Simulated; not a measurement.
**Bands by layer and vacuum level of trilayer T-CdI2**

Wanted: the bands by layer, the work function or ionisation potential, and valence spectra of trilayer T-CdI2.

Calculated with an electronic-structure code; DFT, PBEsol, plane-wave PAW, default files, scalar-relativistic, in the first sound run; inputs show where later runs differ.

## Step 1: Starting point

Symmetry: P-3m1, No. 164, trigonal system. The conventional cell has a = 4.244 Å, b = 4.244 Å, c = 6.859 Å, α = 90.00°, β = 90.00°, γ = 120.00°. I has 3 Cd at 2.99 Å nearest. Nearest to Cd lie 6 I at 2.99 Å. Farther neighbours and most contacts between anions are not listed.

## Step 2: The crystal that the slab is cut from

The crystal itself, as given and without relaxation, is the reference for what the surface changes.

Input file input.yaml:

```yaml
crystal:
  lattice:
    - [4.244, 0.0, 0.0]
    - [-2.122, 3.6754118137, 0.0]
    - [0.0, 0.0, 6.859]
  atoms:
    - { symbol: I, position: [0.6666666667, 0.3333333333, 0.7508] }
    - { symbol: I, position: [0.3333333333, 0.6666666667, 0.2492] }
    - { symbol: Cd, position: [0.0, 0.0, 0.0] }
kpoints:
  mp_grid: { grid: [6, 6, 4] }
scf:
  occupations: { method: fermi_dirac, width: 0.02 }
  n_extra_bands: 4
hamiltonian:
  xc: pbesol
  pseudopotentials: { kind: paw }
output:
  forces: true
  stress: true
```

Started as:

```bash
$ dft run input.yaml --threads 4 --pin off --max-ram 12288MiB --backend cpu --events-out ev --progress --plain --runs-dir out
```

Numbers of over 12 decimals in the logs are rounded to 6 here.

Output:

```text
scf.n_extra_bands = 4 over 27 filled bands (N_el = 54.0): the run solves 31 bands
Engine: dft, x86_64-unknown-linux-gnu
Pseudopotentials: kind: paw
Pseudopotential: I, paw, valence charge 17, recommended cutoff 420 eV (normal), I.paw
Pseudopotential: Cd, paw, valence charge 20, recommended cutoff 420 eV (normal), Cd.paw
Functional definition: PBEsol
  exchange = pbesol_x
  correlation = pbesol_c
Crystal: 3 atoms, lattice volume = 106.990 Å³
Basis set: ecut = 420 eV, 2081 PW (Γ), exchange–correlation on 60×60×96 points (8 copies of the dense FFT grid, shifted against one another)
Bands: 31, of which v1, the nominal top of the filled ones, is band 27 counted from 1 (26 counted from 0)
Symmetry: 12 space group operations
Space group: P-3m1 (ITA 164), of the structure as read, at distance tolerance 4.7e-5 Å
k-points: 24 of 144
Non-local potential: I, projectors of the file, l = 0: 2, l = 1: 2, l = 2: 2, l = 3: 2
Non-local potential: Cd, projectors of the file, l = 0: 3, l = 1: 2, l = 2: 2, l = 3: 1
PAW form: soft (Blöchl's): semilocal exchange-correlation on the pseudo side does not see the compensation charge
PAW frozen core: I, regenerated for the run's functional, and the local potential with it (the file was generated under x = pbe(κ = 0.804, μ = 0.219515), c = pbe(β = 0.066725))
PAW frozen core: Cd, regenerated for the run's functional, and the local potential with it (the file was generated under x = pbe(κ = 0.804, μ = 0.219515), c = pbe(β = 0.066725))
PAW one-centre angular grid: I, 590 points (default); XC on 64 Gauss nodes
PAW one-centre angular grid: Cd, 590 points (default); XC on 64 Gauss nodes
Initial density: superposition of atomic densities (neutral atoms: chi_scale 0, normalization atom), corrected by the library's trained network
Initial wavefunctions: pseudopotential atomic-orbital guess
Functional: x = pbesol(κ = 0.804, μ = 0.123457), c = pbesol(β = 0.046)
SCF iter   1: F=—  HF=-23050.326119 eV  |F-HF|=—  |Δ(HF+E_count)|=         —  Δρ=3.14e-3  dr2=1.06e-2  ethr=1.77e-3  ⟨swp⟩=7.7  Hψ=3276  notcnv=0
preconditioner: auto → Resta (q_TF=auto, 2.434 Å⁻¹)  ε∞=4.0  [insulator: Δε(μ)=2.302 eV  Ē_g=10.656 eV  σ=0.020 eV  W_gap=1.00  n_scr=22 (ndim 8)  ℏωp=18.3 eV  f_vac=0.132  D(μ)=0.00/eV (n_scr^D=0)  ε∞_Penn≈4.0]
SCF iter   2: F=—  HF=-23050.323157 eV  |F-HF|=—  |Δ(HF+E_count)|=   2.96e-3  Δρ=1.31e-3  dr2=2.63e-3  ethr=1.96e-5  ⟨swp⟩=2.4  Hψ=1349  notcnv=0
SCF iter   3: F=—  HF=-23050.322824 eV  |F-HF|=—  |Δ(HF+E_count)|=   3.33e-4  Δρ=3.57e-4  dr2=1.29e-4  ethr=4.87e-6  ⟨swp⟩=2.3  Hψ=1075  notcnv=0
SCF iter   4: F=—  HF=-23050.322855 eV  |F-HF|=—  |Δ(HF+E_count)|=   3.04e-5  Δρ=1.45e-4  dr2=1.95e-5  ethr=2.39e-7  ⟨swp⟩=2.5  Hψ=1246  notcnv=0
SCF iter   5: F=—  HF=-23050.322882 eV  |F-HF|=—  |Δ(HF+E_count)|=   2.75e-5  Δρ=3.33e-5  dr2=1.62e-6  ethr=3.60e-8  ⟨swp⟩=2.0  Hψ=1014  notcnv=0
SCF iter   6: F=—  HF=-23050.322883 eV  |F-HF|=—  |Δ(HF+E_count)|=   1.33e-6  Δρ=9.29e-6  dr2=1.19e-7  ethr=2.99e-9  ⟨swp⟩=2.0  Hψ=1056  notcnv=0
SCF iter   7: F=-23050.322883 eV  HF=-23050.322883 eV  |F-HF|=3.13e-9  |Δ(HF+E_count)|=   1.43e-7  Δρ=2.08e-6  dr2=8.22e-9  ethr=1.85e-10  ⟨swp⟩=4.9  Hψ=2500  notcnv=0
SCF 1 converged in 7 iterations: F = -23050.322883 eV  dr2 = 8.22e-9
  greatest PAW one-centre occupation: 1.000 electrons in one spin orbital (limit 2), on the Cd atom at site 2 (counted from 0), in its partial waves of l = 0
SCF converged after 7 iterations
Free energy (F): -23050.322883 eV
Harris-Foulkes:  -23050.322883 eV  (|F-HF|=3.13e-9)
Internal energy: -23050.322883 eV  (E = F + TS)
E sigma→0 (E₀):  -23050.322883 eV
Fermi energy:    7.286598 eV
--- Per-component energies (eV) ---
  E_band       = -1261.843029
  E_kinetic    = 882.519577
  E_local      = -8381.797375  (includes V_loc(G=0)·N_el)
  E_nonlocal   = -140.339377
  E_hartree    = 4114.375827
  E_xc         = -428.637498
  E_vxc        = -476.340767  (∫ρ·V_xc dr)
  E_paw        = -13487.626730  (= ΣΔE_a)
  E_vpaw       = -1374.638672  (= ΣTr[D̂ρ^β])
  E_aug_tail   = 0.000072  (compensation charges beyond the density's cutoff)
  E_ewald      = -5609.983623
  E_core_change = 1.166244  (= ΣΔE_core)
  E_smearing   = -0.000000  (= −TS)
  E_closure    = 0.000000  (closes the sum)
  Σ components = -23050.322883   (vs F -23050.322883, Δ=0.00e0)
--- Forces (eV/Å), atoms counted from 1 ---
  atom   1  I      0.00000000    -0.00000000     0.09552666
  atom   2  I      0.00000000     0.00000000    -0.09552666
  atom   3  Cd     0.00000000    -0.00000000     0.00000000
  max |Σ_I F_I| component: 1.39e-17 eV/Å
--- Stress (GPa, compression-positive) ---
       -0.449537       0.000000      -0.000000
       -0.000000      -0.449537       0.000000
        0.000000       0.000000      -0.282697
  P = ⅓ Tr σ = -0.3939 GPa (-3.939 kbar)
```

It took 5.8 s on 4 threads of Intel Xeon Platinum 8259CL at 2.50GHz (Skylake/Cascade Lake), shared host; peak memory 0.68 GiB; 8.7 s of CPU time.

This step gave:

```
free energy         : -23050.3229 eV
Fermi energy        : 7.287 eV
gap by band count   : 2.322 eV
symmetry operations : 12
pressure            : -0.3939 GPa
```

The run ends at a pressure of -0.39 GPa, with forces up to 0.096 eV/Å.

## Step 3: Relaxation

System of this step: CdI2. The cell holds 9 atoms: 6 I and 3 Cd. Its edges and angles: a = 4.244 Å, b = 4.244 Å, c = 32.137 Å, α = 90.0°, β = 90.0°, γ = 120.0°. It derives from CdI2. How the cell was made: sheets cut from a layered crystal; 3 sheets. Regions: L1, 1 atom (1 I); L2, 1 atom (1 Cd); L3, 1 atom (1 I); mid, 1 atom (1 Cd); rest, 5 atoms (4 I and 1 Cd). Vacuum lies along c.

The cut or typed positions aren't at rest, and spectra shift with geometry, so the relaxation comes first. A dispersion term is on, which sets the spacing of the sheets.

Input file input.yaml:

```yaml
crystal:
  lattice:
    - [4.244, 0.0, 0.0]
    - [-2.122, 3.675411814, 0.0]
    - [0.0, 0.0, 32.1365256]
  atoms:
    - { symbol: I, position: [0.333333333, 0.666666667, 0.766620695] }
    - { symbol: Cd, position: [0.0, 0.0, 0.713433153] }
    - { symbol: I, position: [0.666666667, 0.333333333, 0.660245612] }
    - { symbol: I, position: [0.333333333, 0.666666667, 0.553187542] }
    - { symbol: Cd, position: [0.0, 0.0, 0.5] }
    - { symbol: I, position: [0.666666667, 0.333333333, 0.446812458] }
    - { symbol: I, position: [0.333333333, 0.666666667, 0.339754388] }
    - { symbol: Cd, position: [0.0, 0.0, 0.286566847] }
    - { symbol: I, position: [0.666666667, 0.333333333, 0.233379305] }
kpoints:
  mp_grid: { grid: [6, 6, 1] }
scf:
  occupations: { method: fermi_dirac, width: 0.02 }
  n_extra_bands: 9
hamiltonian:
  xc: pbesol
  pseudopotentials: { kind: paw }
  dispersion: d3bj
output:
  forces: true
  write_potential: true
  volumetric_format: []
relax:
  f_tol: 0.03
  max_steps: 45
```

Output:

```text
[...]
Crystal: 9 atoms, lattice volume = 501.280 Å³
Basis set: ecut = 420 eV, 9737 PW (Γ), exchange–correlation on 60×60×432 points (8 copies of the dense FFT grid, shifted against one another)
Bands: 90, of which v1, the nominal top of the filled ones, is band 81 counted from 1 (80 counted from 0)
Symmetry: 12 space group operations
[...]
k-points: 7 of 36
[...]
SCF iter   1: F=—  HF=-69153.398652 eV  |F-HF|=—  |Δ(HF+E_count)|=         —  Δρ=2.55e-3  dr2=3.33e-2  ethr=1.77e-3  ⟨swp⟩=12.1  Hψ=3116  notcnv=0  defer=1
[...]
SCF iter   6: F=-69153.389681 eV  HF=-69153.389683 eV  |F-HF|=1.92e-6  |Δ(HF+E_count)|=   3.77e-6  Δρ=1.57e-5  dr2=4.49e-6  ethr=1.39e-8  ⟨swp⟩=11.3  Hψ=5417  notcnv=0
SCF 1 converged in 6 iterations: F = -69153.389681 eV  dr2 = 4.49e-6
[...]
relax step   1: F+E_penalty+E_count = -69153.38968092 eV  Δ(F+E_penalty+E_count) = +0.000e0 eV  max|allowed force component| = 1.494e-1 eV/Å  Δτ_max = 0.0000 Å  (6 SCF iters, dr2 threshold 2.25e-5 eV, accepted)
[...]
iter 1 solved again at ethr=2.84e-5 eV; its pass at ethr=3.10e-3 eV (dr2=4.61e-2 eV) is discarded
[...]
SCF iter   6: F=-69153.428490 eV  HF=-69153.428490 eV  |F-HF|=2.27e-7  |Δ(HF+E_count)|=   4.03e-7  Δρ=9.67e-6  dr2=5.58e-7  ethr=8.61e-10  ⟨swp⟩=10.9  Hψ=5353  notcnv=0
SCF 2 converged in 6 iterations: F = -69153.428490 eV  dr2 = 5.58e-7
[...]
relax step   2: F+E_penalty+E_count = -69153.42848995 eV  Δ(F+E_penalty+E_count) = -3.881e-2 eV  max|allowed force component| = 8.592e-2 eV/Å  Δτ_max = 0.1931 Å  (6 SCF iters, dr2 threshold 1.40e-6 eV, accepted)
SCF iter   1: F=—  HF=-69153.456062 eV  |F-HF|=—  |Δ(HF+E_count)|=         —  Δρ=4.47e-3  dr2=5.84e-2  ethr=3.71e-4  ⟨swp⟩=7.9  Hψ=2012  notcnv=0  defer=18
[...]
SCF iter   8: F=-69153.452921 eV  HF=-69153.452921 eV  |F-HF|=9.75e-10  |Δ(HF+E_count)|=   2.24e-8  Δρ=9.82e-7  dr2=5.63e-9  ethr=6.17e-11  ⟨swp⟩=9.4  Hψ=3924  notcnv=0
SCF 3 converged in 8 iterations: F = -69153.452921 eV  dr2 = 5.63e-9
relax step   3: F+E_penalty+E_count = -69153.45292108 eV  Δ(F+E_penalty+E_count) = -2.443e-2 eV  max|allowed force component| = 5.609e-2 eV/Å  Δτ_max = 0.1949 Å  (8 SCF iters, accepted)
[...]
relax step   4: F+E_penalty+E_count = -69153.45617149 eV  Δ(F+E_penalty+E_count) = -3.250e-3 eV  max|allowed force component| = 1.389e-2 eV/Å  Δτ_max = 0.1127 Å  (6 SCF iters, dr2 threshold 1.04e-6 eV, accepted)
[...]
relax step   5: F+E_penalty+E_count = -69153.45617174 eV  Δ(F+E_penalty+E_count) = -2.580e-7 eV  max|allowed force component| = 1.407e-2 eV/Å  Δτ_max = 0.0000 Å  (2 SCF iters, accepted)
SCF iter   1: F=—  HF=-69153.456829 eV  |F-HF|=—  |Δ(HF+E_count)|=         —  Δρ=7.46e-4  dr2=1.53e-3  ethr=9.74e-6  ⟨swp⟩=6.1  Hψ=1582  notcnv=0  defer=21
[...]
SCF iter   6: F=-69153.456535 eV  HF=-69153.456535 eV  |F-HF|=7.19e-9  |Δ(HF+E_count)|=   9.87e-9  Δρ=1.19e-6  dr2=6.53e-9  ethr=6.17e-11  ⟨swp⟩=9.3  Hψ=4020  notcnv=0
SCF 6 converged in 6 iterations: F = -69153.456535 eV  dr2 = 6.53e-9
relax step   6: F+E_penalty+E_count = -69153.45653520 eV  Δ(F+E_penalty+E_count) = -3.635e-4 eV  max|allowed force component| = 5.599e-3 eV/Å  Δτ_max = 0.0308 Å  (6 SCF iters, accepted)
NSCF: frozen V_eff on 7 k-points
the band table was solved once a step of the walk had ended and its energy, with any forces and stress, was formed, with the checks that follow a solve (3053 applications of the Hamiltonian). They found nothing against the state; the energy, forces and stress were not computed again (output.eigenvalues in the input reference)
SCF converged after 6 iterations
Free energy (F): -69153.456535 eV
[...]
Internal energy: -69153.456535 eV  (E = F + TS)
E sigma→0 (E₀):  -69153.456535 eV
Fermi energy:    2.893995 eV
[...]
--- Forces (eV/Å), atoms counted from 1 ---
  atom   1  I      0.00000000     0.00000000     0.00244101
  atom   2  Cd    -0.00000000    -0.00000000    -0.00275394
  atom   3  I      0.00000000    -0.00000000    -0.00178411
  atom   4  I      0.00000000     0.00000000     0.00559876
  atom   5  Cd     0.00000000     0.00000000     0.00000000
  atom   6  I      0.00000000    -0.00000000    -0.00559876
  atom   7  I      0.00000000     0.00000000     0.00178411
  atom   8  Cd     0.00000000     0.00000000     0.00275394
  atom   9  I      0.00000000    -0.00000000    -0.00244101
  max |Σ_I F_I| component: 1.39e-17 eV/Å
--- Band table (eV; the first three rows and the last of 7) ---
  k-point 0: bands = [... 77 lower, 1.5855, 1.5855, 1.6432, 1.6432, 4.2327, 4.6835, 5.1938, 5.9125, ... 5 higher]
  k-point 1: bands = [... 77 lower, 1.4270, 1.5807, 1.6800, 1.6850, 4.9026, 5.0401, 5.2005, 6.6175, ... 5 higher]
  k-point 2: bands = [... 77 lower, 1.2631, 1.4680, 1.5017, 1.6192, 4.2614, 4.5490, 4.7805, 6.6768, ... 5 higher]
  k-point 6: bands = [... 77 lower, 1.0611, 1.0611, 1.4705, 1.4705, 4.3924, 4.7986, 5.2136, 7.3855, ... 5 higher]
--- Relaxed structure (6 steps of the walk, 6 accepted, 0 SCFs on fresh bases) ---
  F+E_penalty+E_count = -69153.45653520 eV   max|allowed force component| = 5.599e-3 eV/Å
  atoms:
    - { symbol: I, position: [0.333333, 0.666667, 0.752656] }
    - { symbol: Cd, position: [-7.317891927704715e-18, 0, 0.700376] }
    - { symbol: I, position: [0.666667, 0.333333, 0.648361] }
    - { symbol: I, position: [0.333333, 0.666667, 0.551909] }
    - { symbol: Cd, position: [0, 0, 0.5] }
    - { symbol: I, position: [0.666667, 0.333333, 0.448091] }
    - { symbol: I, position: [0.333333, 0.666667, 0.351639] }
    - { symbol: Cd, position: [7.317891927704714e-18, 0, 0.299624] }
    - { symbol: I, position: [0.666667, 0.333333, 0.247344] }
```

It took 23 s on 4 threads; peak memory 1.5 GiB.

Step by step:

```csv
step,energy less that of the first step (eV),largest force component (eV/Å)
1,0.0000,0.1494
2,-0.0388,0.0859
3,-0.0632,0.0561
4,-0.0665,0.0139
5,-0.0665,0.0141
6,-0.0669,0.0056
```

The run keeps the 12 symmetry operations that it works with, so distortions that break them were not tested.

The atoms that moved most (Å):

```csv
atom,dx,dy,dz,length
I9,0.000,0.000,0.449,0.449
I1,0.000,0.000,-0.449,0.449
Cd2,0.000,0.000,-0.420,0.420
Cd8,0.000,0.000,0.420,0.420
I7,0.000,0.000,0.382,0.382
I3,0.000,0.000,-0.382,0.382
I4,0.000,0.000,-0.041,0.041
I6,0.000,0.000,0.041,0.041
```

This step gave:

- free energy: -69153.4565 eV
- Fermi energy: 2.894 eV
- gap on the k-mesh: 2.391 eV
- ionisation potential, upper face: 6.269 eV
- upper vacuum level less the lowest empty level (Kohn–Sham affinity): 3.877 eV
- ionisation potential, lower face: 6.269 eV

The relaxation ends 7.4 meV an atom lower, with a largest force component of 0.0056 eV/Å.

(Continued in part 2 of 3.)

[Logs are printed without paths, hosts, clocks, repeated set-up lines and the standing remarks that a program may print on its own settings, such as how far it seeks lower states.]

[Hosts, paths, dates, database ids (printed as entryN), source tags and the programs' standing remarks are cut or masked in the printed files.]

[Maps of the electrostatic potential energy from the program leave out the sawtooth potential of an applied field or a dipole correction, so their vacuum need not be flat; work functions include it.]
